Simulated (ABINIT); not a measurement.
# Quasiparticle gap of SiC (F-43m) in ABINIT, part 2 of 3

Aim: the G0W0 gap of SiC (F-43m) on PBE, step by step.

ABINIT 10.8.3; PBE and many-body steps on it, plane waves. Known limits of the many-body steps: not at the basis limit; coarse k mesh.

So far. Step 2 (Ground state): The gap is indirect, with the least direct gap 3.19 eV higher.

### 3. Bands along the symmetry lines

Level of this step: DFT, PBE, plane waves, norm-conserving pseudopotentials (ABINIT).

The cheap functional maps the bands first; the places of the edges decide which points the dearer methods must see.

run.abi reads:

```
acell 3*1.0 Angstrom
rprim 
  -0.000000000000 2.179000000000 2.179000000000
  2.179000000000 -0.000000000000 2.179000000000
  2.179000000000 2.179000000000 -0.000000000000
ntypat 2
znucl 14 6
natom 2
typat 1 2
xred 
  0.000000000000 0.000000000000 0.000000000000
  0.250000000000 0.250000000000 0.250000000000
pp_dirpath "pseudos"
pseudos "Si.upf, C.upf"
ecut 37
iscf -2
irdden 1
kptopt 0
nkpt 50
kpt 
  0.00000000 0.00000000 0.00000000
  -0.06250000 -0.06250000 0.00000000
  -0.12500000 -0.12500000 0.00000000
  -0.18750000 -0.18750000 0.00000000
  -0.25000000 -0.25000000 0.00000000
  -0.31250000 -0.31250000 0.00000000
  -0.37500000 -0.37500000 0.00000000
  -0.43750000 -0.43750000 0.00000000
  -0.50000000 -0.50000000 0.00000000
  -0.48437500 -0.48437500 0.03125000
  -0.46875000 -0.46875000 0.06250000
  -0.45312500 -0.45312500 0.09375000
  -0.43750000 -0.43750000 0.12500000
  -0.42187500 -0.42187500 0.15625000
  -0.40625000 -0.40625000 0.18750000
  -0.39062500 -0.39062500 0.21875000
  -0.37500000 -0.37500000 0.25000000
  -0.37500000 0.00000000 0.37500000
  -0.32812500 0.00000000 0.32812500
  -0.28125000 0.00000000 0.28125000
  -0.23437500 0.00000000 0.23437500
  -0.18750000 0.00000000 0.18750000
  -0.14062500 0.00000000 0.14062500
  -0.09375000 0.00000000 0.09375000
  -0.04687500 0.00000000 0.04687500
  0.00000000 0.00000000 0.00000000
  0.00000000 0.00000000 0.06250000
  0.00000000 0.00000000 0.12500000
  0.00000000 0.00000000 0.18750000
  0.00000000 0.00000000 0.25000000
  0.00000000 0.00000000 0.31250000
  0.00000000 0.00000000 0.37500000
  0.00000000 0.00000000 0.43750000
  0.00000000 0.00000000 0.50000000
  -0.06250000 -0.03125000 0.46875000
  -0.12500000 -0.06250000 0.43750000
  -0.18750000 -0.09375000 0.40625000
  -0.25000000 -0.12500000 0.37500000
  -0.31250000 -0.15625000 0.34375000
  -0.37500000 -0.18750000 0.31250000
  -0.43750000 -0.21875000 0.28125000
  -0.50000000 -0.25000000 0.25000000
  -0.50000000 -0.28125000 0.21875000
  -0.50000000 -0.31250000 0.18750000
  -0.50000000 -0.34375000 0.15625000
  -0.50000000 -0.37500000 0.12500000
  -0.50000000 -0.40625000 0.09375000
  -0.50000000 -0.43750000 0.06250000
  -0.50000000 -0.46875000 0.03125000
  -0.50000000 -0.50000000 0.00000000
istwfk *1
nband 11
nbdbuf 2
tolwfr 1e-08
nstep 40
prtwf 0
prtvol 0
indata_prefix "in"
outdata_prefix "out"
tmpdata_prefix "tmp"
```

Launch:

```console
OMP_NUM_THREADS=1 mpirun -n 4 abinit run.abi > log
```

Numbers of over 12 decimals in the logs are rounded to 6 here.

The log of the run:

```text
.Version 10.8.3 of ABINIT. v10.8.2 released Aug 2026.

 Symmetries : space group F-4 3 m (#216); Bravais cF (face-center cubic)
[... echo of the input left out ...]
== DATASET  1 ==================================================================
-   mpi_nproc: 4, omp_nthreads: 1 (-1 if OMP is not activated)

--- !DatasetInfo
iteration_state: {dtset: 1, }
dimensions: {natom: 2, nkpt: 50, mband: 11, nsppol: 1, nspinor: 1, nspden: 1, mpw: 1524, }
cutoff_energies: {ecut:  37.0, pawecutdg:  -1.0, }
electrons: {nelect:   8.00000000E+00, charge:   0.00000000E+00, occopt:   1.00000000E+00, tsmear:   1.00000000E-02, }

 Real(R)+Recip(G) space primitive vectors, cartesian coordinates (Bohr,Bohr^-1):
 R(1)=  0.0000000  4.1177132  4.1177132  G(1)= -0.1214266  0.1214266  0.1214266
 R(2)=  4.1177132  0.0000000  4.1177132  G(2)=  0.1214266 -0.1214266  0.1214266
 R(3)=  4.1177132  4.1177132  0.0000000  G(3)=  0.1214266  0.1214266 -0.1214266
 Unit cell volume ucvol=  1.3963629E+02 bohr^3
 Angles (23,13,12)=  6.00000000E+01  6.00000000E+01  6.00000000E+01 degrees

 getcut: wavevector=  0.0000  0.0000  0.0000  ngfft=  32  32  32
         ecut(hartree)=     37.000   => boxcut(ratio)=   2.00684

--- Pseudopotential description ------------------------------------------------
- Si Generated using ONCVPSP code by D. R. Hamann
- 14.00000   4.00000  171031                  znucl, zion, pspdat
12 -101130 2 -1 1510                          pspcod,pspxc,lmax,lloc,mmax
     nproj     2     2     2
  pspatm : epsatm=    9.34321561
         --- l  ekb(1:nproj) -->
             0    5.168965    0.829883
             1    2.571282    0.578307
             2   -2.427311   -0.488097
 pspatm: atomic psp has been read  and splines computed

- C Generated using ONCVPSP code by D. R. Hamann
-  6.00000   4.00000  171031                  znucl, zion, pspdat
12 -101130 1 -1 1248                          pspcod,pspxc,lmax,lloc,mmax
     nproj     2     2     0
  pspatm : epsatm=    4.31346680
         --- l  ekb(1:nproj) -->
[...]
pspatm: atomic psp has been read  and splines computed

--------------------------------------------------------------------------------

================================================================================
 prteigrs : about to open file out_EIG
 Non-SCF case, kpt    1 (  0.00000  0.00000  0.00000), residuals and eigenvalues=
  7.31E-09  4.96E-09  5.11E-09  9.57E-09  4.44E-09  2.28E-09  5.11E-09  7.08E-09
[...]
-3.1511E-01  2.5118E-01  2.5118E-01  2.5118E-01  4.7989E-01  5.1987E-01
  5.1987E-01  5.1987E-01  7.8510E-01  7.8510E-01  8.5604E-01
 Non-SCF case, kpt    2 ( -0.06250 -0.06250  0.00000), residuals and eigenvalues=
  9.46E-10  3.51E-09  2.94E-09  7.57E-09  2.73E-09  5.13E-09  2.12E-09  7.33E-09
[...]
-3.1136E-01  2.3949E-01  2.4389E-01  2.4389E-01  4.8954E-01  5.1068E-01
[...]
1.01E-09  2.75E-09  3.28E-09  3.77E-09  2.35E-09  4.84E-09  1.51E-09  8.94E-09
[...]
-3.0018E-01  2.1014E-01  2.2553E-01  2.2553E-01  4.7852E-01  5.1628E-01
  5.5867E-01  5.5867E-01  6.7428E-01  8.0189E-01  9.1296E-01
[...]
Non-SCF case, kpt   49 ( -0.50000 -0.46875  0.03125), residuals and eigenvalues=
[...]
-1.3046E-01 -3.4798E-02  1.3098E-01  1.3132E-01  3.0612E-01  4.1484E-01
  7.5986E-01  7.6594E-01  7.9086E-01  9.7615E-01  1.0605E+00
 Non-SCF case, kpt   50 ( -0.50000 -0.50000  0.00000), residuals and eigenvalues=
[...]
-1.3075E-01 -3.5551E-02  1.3389E-01  1.3389E-01  3.0121E-01  4.1043E-01
  7.6569E-01  7.6569E-01  7.9395E-01  9.8755E-01  1.0706E+00

--- !ResultsGS
iteration_state: {dtset: 1, }
comment   : Summary of ground state results
lattice_vectors:
- [ -0.0000000,   4.1177132,   4.1177132, ]
- [  4.1177132,  -0.0000000,   4.1177132, ]
- [  4.1177132,   4.1177132,  -0.0000000, ]
lattice_lengths: [   5.82333,    5.82333,    5.82333, ]
lattice_angles: [ 60.000,  60.000,  60.000, ] # degrees, (23, 13, 12)
lattice_volume:   1.3963629E+02
convergence: {deltae:  0.000E+00, res2:  0.000E+00, residm:  9.981E-09, diffor:  0.000E+00, }
etotal    :  -1.02697872E+01
entropy   :   0.00000000E+00
fermie    :   2.51183540E-01
cartesian_stress_tensor: null
pressure_GPa: null
xred      :
- [  0.0000E+00,   0.0000E+00,   0.0000E+00, Si]
- [  2.5000E-01,   2.5000E-01,   2.5000E-01,  C]
cartesian_forces: null
force_length_stats: {min: null, max: null, mean: null, }

 Integrated electronic density in atomic spheres:
 ------------------------------------------------
 Atom  Sphere_radius  Integrated_density
[...]
================================================================================

 ----iterations are completed or convergence reached----

 Mean square residual over all n,k,spin=   47.481E-10; max=  99.808E-10
 reduced coordinates (array xred) for    2 atoms
[...]
cartesian coordinates (angstrom) at end:
    1      0.000000     0.000000     0.000000
    2      1.089500     1.089500     1.089500
 length scales=  1.889726125908  1.889726125908  1.889726125908 bohr
              =  1.000000000000  1.000000000000  1.000000000000 angstroms
 prteigrs : about to open file out_EIG
 Eigenvalues (hartree) for nkpt=  50  k points:
 kpt#   1, nband= 11, wtk=  1.00000, kpt=  0.0000  0.0000  0.0000 (reduced coord)
[...]
kpt#   2, nband= 11, wtk=  1.00000, kpt= -0.0625 -0.0625  0.0000 (reduced coord)
[...]
kpt#   3, nband= 11, wtk=  1.00000, kpt= -0.1250 -0.1250  0.0000 (reduced coord)
[...]
kpt#  49, nband= 11, wtk=  1.00000, kpt= -0.5000 -0.4687  0.0313 (reduced coord)
  -0.13046   -0.03480    0.13098    0.13132    0.30612    0.41484    0.75986    0.76594
   0.79086    0.97615    1.06049
 kpt#  50, nband= 11, wtk=  1.00000, kpt= -0.5000 -0.5000  0.0000 (reduced coord)
  -0.13075   -0.03555    0.13389    0.13389    0.30121    0.41043    0.76569    0.76569
   0.79395    0.98755    1.07056

== END DATASET(S) ==============================================================
================================================================================

 -outvars: echo values of variables after computation  --------
            nband          11
             nkpt          50
          spgroup         216
 [... the other variables as echoed above ...]

 Calculation completed.
```

Elapsed: 3 s, on 4 MPI ranks of Arm Neoverse V2, shared host; peak memory 0.22 GiB; 12 s of CPU time.

Numbers from this step:

* gap: 1.361 eV
* k of the valence top: 0, 0, 0
* k of the conduction bottom: -0.5, -0.5, 0
* least direct gap: 4.553 eV

The gap is 1.361 eV, as in the run before at this level.

The electronic bands at the labelled points (eV, zero at the top of the highest filled band; v1 is the highest filled band, c1 the lowest empty one):

| point | v4 | v3 | v2 | v1 | c1 | c2 | c3 | c4 |
| --- | --- | --- | --- | --- | --- | --- | --- | --- |
| Γ | -15.41 | 0.00 | 0.00 | 0.00 | 6.22 | 7.31 | 7.31 | 7.31 |
| halfway | -13.81 | -3.35 | -1.94 | -1.94 | 4.06 | 6.35 | 10.58 | 10.58 |
| X | -10.39 | -7.80 | -3.19 | -3.19 | 1.36 | 4.33 | 14.00 | 14.00 |
| halfway | -10.34 | -7.64 | -4.23 | -3.04 | 2.10 | 5.31 | 13.33 | 13.54 |
| U | -10.39 | -7.28 | -5.55 | -2.60 | 3.11 | 7.78 | 11.84 | 12.45 |
| jump to K | -10.39 | -7.28 | -5.55 | -2.60 | 3.11 | 7.78 | 11.84 | 12.45 |
| halfway | -13.64 | -4.48 | -2.93 | -0.54 | 6.77 | 7.84 | 8.25 | 9.05 |
| Γ | -15.41 | 0.00 | 0.00 | 0.00 | 6.22 | 7.31 | 7.31 | 7.31 |
| halfway | -14.21 | -4.30 | -0.61 | -0.61 | 5.99 | 7.91 | 7.91 | 9.35 |
| L | -11.84 | -8.54 | -1.05 | -1.05 | 5.43 | 7.23 | 7.23 | 10.05 |
| halfway | -11.20 | -7.83 | -3.71 | -2.26 | 5.25 | 7.28 | 10.15 | 11.00 |
| W | -10.16 | -7.03 | -4.99 | -4.69 | 5.21 | 9.44 | 9.45 | 9.79 |
| halfway | -10.28 | -7.49 | -4.07 | -4.05 | 3.06 | 6.02 | 11.94 | 13.32 |
| X | -10.39 | -7.80 | -3.19 | -3.19 | 1.36 | 4.33 | 14.00 | 14.00 |

The electronic bands as a text plot (rows in eV, shown from -8.0 to 7.4 only):

```
    7.0 |+++++           +      ++++++++        +++++++
    6.4 |++++ ++                     +++++++
    5.8 |       ++      +     ++            +++++ ++++       +
    5.1 |    +    +    +    ++                   +    ++++++  +
    4.5 |          ++++                                     +  ++
    3.8 |     ++           +
    3.2 |       ++        +                                  +
    2.6 |               ++                                    +
    1.9 |         +   ++                                       +
    1.3 |          +++                                          +
    0.6 |
    0.0 |**                      **********
   -0.6 |  **                   *  ***  *  *****
   -1.3 |  ***              ****         **     *****
   -1.9 |    ***           *     ****               **
   -2.6 |       ***      **                *         **
   -3.2 |     **   ******       ***                    *       **
   -3.8 |                     **                      * *    **
   -4.5 |       **     **       *           *          * ****
   -5.1 |                *  **                          ****
   -5.8 |         *       **  **             **
   -6.4 |                   **
   -7.0 |          **     **                   *        *****
   -7.7 |            *****                            **     ****
         Γ           X  U|K            Γ         L        W     X
```

### 4. Empty states on the mesh, 4×4×4 mesh, 23 bands

The sums over transitions need many empty states on a uniform mesh; this step solves for them.

run.abi reads:

```
acell 3*1.0 Angstrom
rprim 
  -0.000000000000 2.179000000000 2.179000000000
  2.179000000000 -0.000000000000 2.179000000000
  2.179000000000 2.179000000000 -0.000000000000
ntypat 2
znucl 14 6
natom 2
typat 1 2
xred 
  0.000000000000 0.000000000000 0.000000000000
  0.250000000000 0.250000000000 0.250000000000
pp_dirpath "pseudos"
pseudos "Si.upf, C.upf"
ecut 37
ngkpt 4 4 4
nshiftk 1
shiftk 0 0 0
kptopt 1
chksymbreak 0
iscf -2
irdden 1
istwfk *1
nband 23
nbdbuf 4
tolwfr 1e-09
nstep 60
prtvol 0
indata_prefix "in"
outdata_prefix "out"
tmpdata_prefix "tmp"
```

The log of the run:

```text
.Version 10.8.3 of ABINIT. v10.8.2 released Aug 2026.

 Symmetries : space group F-4 3 m (#216); Bravais cF (face-center cubic)
[... echo of the input left out ...]
== DATASET  1 ==================================================================
-   mpi_nproc: 4, omp_nthreads: 1 (-1 if OMP is not activated)

--- !DatasetInfo
iteration_state: {dtset: 1, }
dimensions: {natom: 2, nkpt: 8, mband: 23, nsppol: 1, nspinor: 1, nspden: 1, mpw: 1524, }
cutoff_energies: {ecut:  37.0, pawecutdg:  -1.0, }
electrons: {nelect:   8.00000000E+00, charge:   0.00000000E+00, occopt:   1.00000000E+00, tsmear:   1.00000000E-02, }

 Real(R)+Recip(G) space primitive vectors, cartesian coordinates (Bohr,Bohr^-1):
 R(1)=  0.0000000  4.1177132  4.1177132  G(1)= -0.1214266  0.1214266  0.1214266
 R(2)=  4.1177132  0.0000000  4.1177132  G(2)=  0.1214266 -0.1214266  0.1214266
 R(3)=  4.1177132  4.1177132  0.0000000  G(3)=  0.1214266  0.1214266 -0.1214266
 Unit cell volume ucvol=  1.3963629E+02 bohr^3
 Angles (23,13,12)=  6.00000000E+01  6.00000000E+01  6.00000000E+01 degrees

 getcut: wavevector=  0.0000  0.0000  0.0000  ngfft=  32  32  32
         ecut(hartree)=     37.000   => boxcut(ratio)=   2.00684

--- Pseudopotential description ------------------------------------------------
- Si Generated using ONCVPSP code by D. R. Hamann
- 14.00000   4.00000  171031                  znucl, zion, pspdat
12 -101130 2 -1 1510                          pspcod,pspxc,lmax,lloc,mmax
     nproj     2     2     2
  pspatm : epsatm=    9.34321561
         --- l  ekb(1:nproj) -->
             0    5.168965    0.829883
             1    2.571282    0.578307
             2   -2.427311   -0.488097
 pspatm: atomic psp has been read  and splines computed

- C Generated using ONCVPSP code by D. R. Hamann
-  6.00000   4.00000  171031                  znucl, zion, pspdat
12 -101130 1 -1 1248                          pspcod,pspxc,lmax,lloc,mmax
     nproj     2     2     0
  pspatm : epsatm=    4.31346680
         --- l  ekb(1:nproj) -->
[...]
pspatm: atomic psp has been read  and splines computed

--------------------------------------------------------------------------------

================================================================================
 prteigrs : about to open file out_EIG
 Non-SCF case, kpt    1 (  0.00000  0.00000  0.00000), residuals and eigenvalues=
  5.63E-11  1.37E-10  2.52E-10  6.02E-10  3.56E-10  4.49E-11  1.57E-10  8.34E-10
  5.60E-11  6.14E-10  3.51E-10  1.11E-10  3.04E-10  5.13E-10  3.12E-10  1.53E-10
  2.10E-10  3.22E-10  5.06E-10  2.94E-09  2.72E-09  7.14E-09  2.18E-09
 -3.1511E-01  2.5118E-01  2.5118E-01  2.5118E-01  4.7989E-01  5.1987E-01
  5.1987E-01  5.1987E-01  7.8510E-01  7.8510E-01  8.5604E-01  8.8634E-01
  8.8634E-01  8.8634E-01  1.1155E+00  1.4861E+00  1.4861E+00  1.4861E+00
  1.7795E+00  1.7795E+00  1.7795E+00  1.8267E+00  1.8267E+00
 prteigrs : prtvol=0 or 1, do not print more k-points.

--- !ResultsGS
iteration_state: {dtset: 1, }
comment   : Summary of ground state results
lattice_vectors:
- [ -0.0000000,   4.1177132,   4.1177132, ]
- [  4.1177132,  -0.0000000,   4.1177132, ]
- [  4.1177132,   4.1177132,  -0.0000000, ]
lattice_lengths: [   5.82333,    5.82333,    5.82333, ]
lattice_angles: [ 60.000,  60.000,  60.000, ] # degrees, (23, 13, 12)
lattice_volume:   1.3963629E+02
convergence: {deltae:  0.000E+00, res2:  0.000E+00, residm:  9.804E-10, diffor:  0.000E+00, }
etotal    :  -1.02697872E+01
entropy   :   0.00000000E+00
fermie    :   2.51183540E-01
cartesian_stress_tensor: null
pressure_GPa: null
xred      :
- [  0.0000E+00,   0.0000E+00,   0.0000E+00, Si]
- [  2.5000E-01,   2.5000E-01,   2.5000E-01,  C]
cartesian_forces: null
force_length_stats: {min: null, max: null, mean: null, }

 Integrated electronic density in atomic spheres:
 ------------------------------------------------
 Atom  Sphere_radius  Integrated_density
[...]
================================================================================

 ----iterations are completed or convergence reached----

 Mean square residual over all n,k,spin=   39.222E-11; max=  98.041E-11
 reduced coordinates (array xred) for    2 atoms
       0.000000000000      0.000000000000      0.000000000000
       0.250000000000      0.250000000000      0.250000000000

 cartesian coordinates (angstrom) at end:
    1      0.000000     0.000000     0.000000
    2      1.089500     1.089500     1.089500
 length scales=  1.889726125908  1.889726125908  1.889726125908 bohr
              =  1.000000000000  1.000000000000  1.000000000000 angstroms
 prteigrs : about to open file out_EIG
 Eigenvalues (hartree) for nkpt=   8  k points:
 kpt#   1, nband= 23, wtk=  0.01563, kpt=  0.0000  0.0000  0.0000 (reduced coord)
  -0.31511    0.25118    0.25118    0.25118    0.47989    0.51987    0.51987    0.51987
   0.78510    0.78510    0.85604    0.88634    0.88634    0.88634    1.11545    1.48606
   1.48606    1.48606    1.77947    1.77947    1.77947    1.82670    1.82670
 prteigrs : prtvol=0 or 1, do not print more k-points.

== END DATASET(S) ==============================================================
================================================================================

 -outvars: echo values of variables after computation  --------
            nband          23
             nkpt           8
          spgroup         216
 [... the other variables as echoed above ...]

 Calculation completed.
```

Run time: 2.1 s. Hardware: 4 MPI ranks; peak memory 0.07 GiB.

This step gave:

| Quantity | Value |
| --- | --- |
| gap | 1.361 eV |
| k of the valence top | 0, 0, 0 |
| k of the conduction bottom | 0.5, 0.5, 0 |
| least direct gap | 4.553 eV |
| k points computed | 8 |
| lowest point of the top converged band, above the valence top | 34.06 eV |

On this mesh the gap is 1.361 eV.

(Continued in part 3 of 3.)

[Paths, hosts, dates, memory and timing lines, banners, echoed tables and standing remarks are left out of the program output.]

[Logs are printed without paths, hosts, clocks, repeated set-up lines and the standing remarks that a program may print on its own settings, such as how far it seeks lower states.]

[Runs of the session that timed out or met a known fault of the program may be left out.]

[Hosts, paths, dates, database ids (printed as entryN), source tags and the programs' standing remarks are cut or masked in the printed files.]

[G0W0 gaps are taken among the corrected bands and points alone; a level outside them can change the order at an edge.]

[Where the unnamed code stands beside ABINIT at settings called matched, ABINIT's density can come from a denser mesh and the files from another edition; pairs whose starting gaps differed by over 0.03 eV were left out, so agreement reads better than it is.]
